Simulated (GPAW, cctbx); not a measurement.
# MgNi3C: deformation density and structure factors from DFT

Aim: compute the bonding part of the density of MgNi3C, find which reflections carry it, and see how it biases an ordinary refinement.

**Measured cell.** a = 3.8107 Å, by x-ray diffraction, Rietveld refinement (“Evidence for strong electron-phonon coupling in MgCNi_3”, 2004, arxiv:cond-mat/0402421).

The structure was built from the perovskite structure type, with a starting volume within about 10 % of a database entry's, and then relaxed; it need not be the stable form. All numbers below are calculated, apart from the measured values cited.

## 1. Find the equilibrium geometry

The density hangs on the geometry, so cell and atoms are relaxed first, with the symmetry held. The cutoff is set higher than for the density because stress converges slowly with plane waves.

Settings: GPAW 26.7.0, PBE, 670 eV, 5×5×5 k-points, Fermi–Dirac width 0.1 eV, spin-polarised, BFGS to 0.03 eV/Å.

```text
cell
1.0
     3.908351525    0.000000000    0.000000000
     0.000000000    3.908351525    0.000000000
     0.000000000    0.000000000    3.908351525
Mg C Ni
1 1 3
Direct
0.000000000 0.000000000 0.000000000
0.500000000 0.500000000 0.500000000
0.000000000 0.500000000 0.500000000
0.500000000 0.000000000 0.500000000
0.500000000 0.500000000 0.000000000
```

```console
$ OMP_NUM_THREADS=1 mpirun -n 4 gpaw python run.py > gpaw.log
```

```text
BFGS:    0      -33.215981        0.669398
BFGS:    1      -33.234185        0.609423
BFGS:    2      -33.314306        0.065627
BFGS:    3      -33.315321        0.002456
cell  3.8330 3.8330 3.8330  90.00 90.00 90.00
volume 56.316 A^3, largest force 0.000 eV/A, largest stress 0.03 GPa
```

After 3 steps the volume has changed by -5.7 % and the energy by -0.099 eV; the largest stress left is 0.03 GPa. It took 48 s on 4 cores of Arm Neoverse V1 (shared host), peak memory 0.88 GiB.

Relaxed structure: Pm-3m (no. 221), a = 3.8330 Å, b = 3.8330 Å, c = 3.8330 Å, α = 90.00°, β = 90.00°, γ = 90.00°.

```csv
atom,mult.,x,y,z
Ni1,3,0,1/2,1/2
Mg1,1,0,0,0
C1,1,1/2,1/2,1/2
```

The relaxed a is +0.6 % from the measured value; the calculation has no thermal expansion or zero-point motion.

## 2. The all-electron density

X-rays see the whole electron density, so the PAW density is rebuilt with its core regions. Subtracting spherical free atoms from the same code cancels the cores and leaves the deformation density Δρ, the part due to bonding.

Settings: PBE, 550 eV, 6×6×6 k-points, Fermi–Dirac width 0.1 eV, spin-polarised; primitive cell of 5 atoms.

```console
$ OMP_NUM_THREADS=1 mpirun -n 4 gpaw python run.py > gpaw.log
```

```text
|iter:   1|       0s |  -33.604003 | +0.52 |       |  +4.5055|
|iter:   2|       1s |  -33.264522 | -1.41 | -1.00 |  +4.3673|
|iter:   3|       3s |  -33.459076 | -1.53 | -1.07 |  +3.1612|
...
|iter:  10|      14s |  -33.261960c| -5.22 | -3.38 |  -0.0037|
|iter:  11|      15s |  -33.261940c| -6.50 | -3.83 |  +0.0041|
|iter:  12|      17s |  -33.261935c| -7.59c| -4.46c|  +0.0006|
```

```text
grid (42, 42, 42)  electrons 102.000  moved by bonding 0.709 e
deformation density beyond 0.5 A of the nuclei: max 0.206, min -0.191 e/A^3
atom        x       y       z   Voronoi charge  moment
Ni1    0.0000  0.5000  0.5000     -0.022       0.00
Ni2    0.5000  0.0000  0.5000     -0.022       0.00
Ni3    0.5000  0.5000  0.0000     -0.022       0.00
Mg4    0.0000  0.0000  0.0000      0.329      -0.00
C 5    0.5000  0.5000  0.5000     -0.262       0.00
mean inner potential of superposed free atoms 22.461 V
total magnetic moment 0.001 muB
```

Deformation density in a plane through the shortest contact of the Ni atom at the origin, in 0.01 e/Å³ (clipped at ±99); x from -1.6 to 3.5 Å, y from 2.4 down to -2.4 Å:

```text
 -4  -2   0   0   0   0   0   0  -2  -1 -25 -10  -1  -1   0   0
  .   7  -1   0   0   0   0   0   1  16   .   .  12  -1   0   0
  4   2  -1   0   0   0   0   0  -1   8   .   .   5  -1   0   0
 -3  -2   0   0   0   0   0   0  -1  -3  -5  -4  -2   0   0   0
  7   3   1  -2  -1   1  -2   0   2   5   9   8   4   1  -1  -1
  2   6   2  -3  13   .   0  -2   6   4   .   2   5   4  -4   8
  .   8   4 -16   .   .   .  -2   9   4   .   .   6   7  -8   .
  2   6   2  -3  13   .   0  -2   6   4   .   2   5   4  -4   8
  7   3   1  -2  -1   1  -2   0   2   5   9   8   4   1  -1  -1
 -3  -2   0   0   0   0   0   0  -1  -3  -5  -4  -2   0   0   0
  4   2  -1   0   0   0   0   0  -1   8   .   .   5  -1   0   0
  .   7  -1   0   0   0   0   0   1  16   .   .  12  -1   0   0
 -4  -2   0   0   0   0   0   0  -2  -1 -25 -10  -1  -1   0   0
```

Atoms in or within 0.15 Å of the plane: Ni (0.0, 0.0), Ni (1.9, 1.9), Ni (1.9, -1.9), C (1.9, 0.0) Å. Dots mark points within about 0.45 Å of a nucleus; large values next to them are atomic features.

C gains most (-0.26 e) and Mg loses most (+0.33 e), as electronegativity suggests. Such charges fall far short of formal ones, since overlapping free atoms already put density on their neighbours. Along the shortest contact from the Ni atom at the map's origin, Ni–C at 1.92 Å, Δρ is +0.05 e/Å³ at the midpoint and highest, +0.09, 1.19 Å from Ni (points within 0.5 Å of a nucleus left out): little sits at the middle, as in a polar contact, whose build-up shifts to the more electronegative atom. At the midpoints of other shortest contacts it is +0.01 (Ni–Ni, 2.71 Å), -0.01 (Ni–Mg, 2.71 Å) and -0.01 (Mg–C, 3.32 Å) e/Å³. Point values carry grid noise of about 0.01 e/Å³. The moments given at the start die out. The run needed 12 iterations, 26 s.

## 3. From the density to structure factors

The Fourier components of Δρ, added to those of the free atoms, give the static X-ray structure factors; the Mott–Bethe relation turns them into the Fourier components V of the potential that fast electrons feel.

```text
static structure factors of the conventional cell: F in electrons, V (Mott-Bethe) in volts
   h  k  l      d  |F| table  |F| free   |F| DFT   change   |V| free  |V| DFT  change %
   0  1  0  3.8330    19.465    19.433    19.832    0.399     3.069    2.592    -15.5
   0  1  1  2.7103     9.970     9.914     9.952    0.038     0.052    0.029    -44.0
   1  1  1  2.2130    68.872    68.521    68.514   -0.007     8.562    8.565      0.0
   0  2  0  1.9165    70.847    70.460    70.623    0.163     9.429    9.380     -0.5
   0  2  1  1.7142    13.991    13.908    13.978    0.070     1.935    1.918     -0.9
   1  2  1  1.5648     8.499     8.417     8.342   -0.075     0.315    0.330      4.8
   0  2  2  1.3552    58.131    57.916    57.978    0.062     6.590    6.580     -0.1
   1  2  2  1.2777    11.500    11.485    11.511    0.026     1.397    1.394     -0.2
   0  3  0  1.2777    11.500    11.485    11.251   -0.234     1.397    1.428      2.2
   0  3  1  1.2121     7.267     7.246     7.366    0.120     0.329    0.315     -4.4
   1  3  1  1.1557    47.933    47.816    47.880    0.064     4.586    4.579     -0.2
   2  2  2  1.1065    49.802    49.726    49.734    0.008     5.209    5.208     -0.0
   0  3  2  1.0631    10.057    10.069     9.933   -0.136     1.097    1.110      1.1
   1  3  2  1.0244     6.374     6.378     6.409    0.031     0.309    0.307     -0.8
```

The largest X-ray change is +0.40 e on 010, 2.1 % of |F|. For electrons V goes as (Z − F)/g², so a change of F counts against Z − F, which is small at low angle and wherever the atoms' terms cancel: |V| of 010 moves by -15.5 % (3.07 to 2.59 V) against +2.1 % in |F|. The last three rows still change by up to 0.14 e, so the effect has not died out in this range. The tabulated Hartree–Fock atoms differ from the free DFT atoms by up to 0.39 e, so the choice of reference atom matters too.

## 4. The functional ladder

The same geometry is run with other functionals, to see whether the bonding signal is larger than the spread between approximations. Free atoms are LDA for LDA and PBE otherwise; meta-GGAs and hybrids keep PBE cores. Any other changed setting is in the row's label.

```csv
run,ΔF 010 (e),ΔF 030 (e),ΔF 020 (e),q(C) (e),moved (e),time
PBE,+0.399,-0.234,+0.163,-0.262,0.709,26 s
LDA,+0.404,-0.225,+0.163,-0.253,0.703,26 s
RPBE,+0.401,-0.243,+0.176,-0.265,0.721,28 s
r2SCAN,+0.422,-0.263,+0.227,-0.271,0.772,80 s
PBE 300 eV,+0.383,-0.246,+0.141,-0.245,0.700,13 s
PBE 750 eV,+0.399,-0.234,+0.163,-0.262,0.710,33 s
PBE 2×2×2,+0.316,-0.267,+0.148,-0.245,0.705,13 s
PBE 1×1×1 (unsound),+0.662,-0.287,+0.023,-0.500,1.062,8.9 s
```

At the base's settings ΔF(010) spans +0.399 to +0.422 e, a spread of 6 % of the PBE value; over the three listed reflections the spread is at most 39 %, so the sign holds and the size hangs on the functional. The magnetic state differs between the runs (cell moments PBE 0.00, LDA 0.00, RPBE 0.00, r2SCAN 0.30, PBE 300 eV 0.00, PBE 750 eV 0.00, PBE 2×2×2 0.95 μB), and that enters the spread. The run marked unsound (k-mesh far too coarse) misses ΔF(010) by 0.263 e. Times are from shared hosts.

## 5. Refining ordinary atoms against data with bonding

Routine crystallography fits spherical atoms. To see the bias, intensities are simulated from tabulated atoms plus the DFT change ΔF, so that bonding alone can misfit (1862 reflections of the full sphere, merged to the counts below, to 0.5 Å, 0.5 % proportional noise plus counting noise, assumed isotropic U as listed, Δρ smeared by the mean U) and refined with cctbx over different ranges.

| range | data | R1 | GooF | U Ni1 (true 0.0033) | U Mg1 (true 0.0042) | U C1 (true 0.005) | largest shift (Å) | Δρ max, min (e/Å³) |
| --- | --- | --- | --- | --- | --- | --- | --- | --- |
| all data | 72 | 0.0041 | 2.23 | 0.0034 | 0.0043 | 0.0051 | 0.0000 | 0.24, -0.54 |
| low resolution, d > 0.84 | 21 | 0.0042 | 3.30 | 0.0036 | 0.0044 | 0.0053 | 0.0000 | 0.13, -0.18 |
| high order, d < 0.75 | 44 | 0.0034 | 1.49 | 0.0033 | 0.0042 | 0.0051 | 0.0000 | 0.14, -0.31 |
| occupancies free, d > 0.7 | 32 | 0.0037 | 2.77 | 0.0035 | 0.0041 | 0.0063 | 0.0000 | 0.14, -0.26 |

With all data GooF is 2.23, so the misfit of spherical atoms stands above the noise; the top residual peak lies 0.00 Å from Ni and 1.92 Å from C, on the atom. No U is off by more than 3 s.u. at low resolution. Symmetry fixes every coordinate, so the shifts are zero by construction. With Ni1 held at 1 and the scale free, the other occupancies refine to Mg1 0.994(0.007) and C1 1.030(0.018), within three s.u. of full.

## 6. Answer

Bonding moves 0.71 e in the primitive cell of MgNi3C and changes the structure factors of the conventional cell in the table above by at most 0.40 e (010, 2.1 %). The shortest bond, Ni–C, has Δρ = +0.05 e/Å³ at its midpoint, low for a shared bond; with the charge transfer this is a polar contact. At the base's settings ΔF(010) spans +0.399 to +0.422 e, a spread of 6 % of the PBE value; over the three listed reflections the spread is at most 39 %, so the sign holds and the size hangs on the functional. With all data GooF is 2.23, so the misfit of spherical atoms stands above the noise. Limits: static density, frozen cores, no spin–orbit coupling.

[Outputs are excerpts: Python notices, other lines and further rows are left out; steps that failed or that the build refused (PBEsol, TPSS) are not shown.]

[Logs are printed without paths, hosts, clocks, repeated set-up lines and the standing remarks that a program may print on its own settings, such as how far it seeks lower states.]
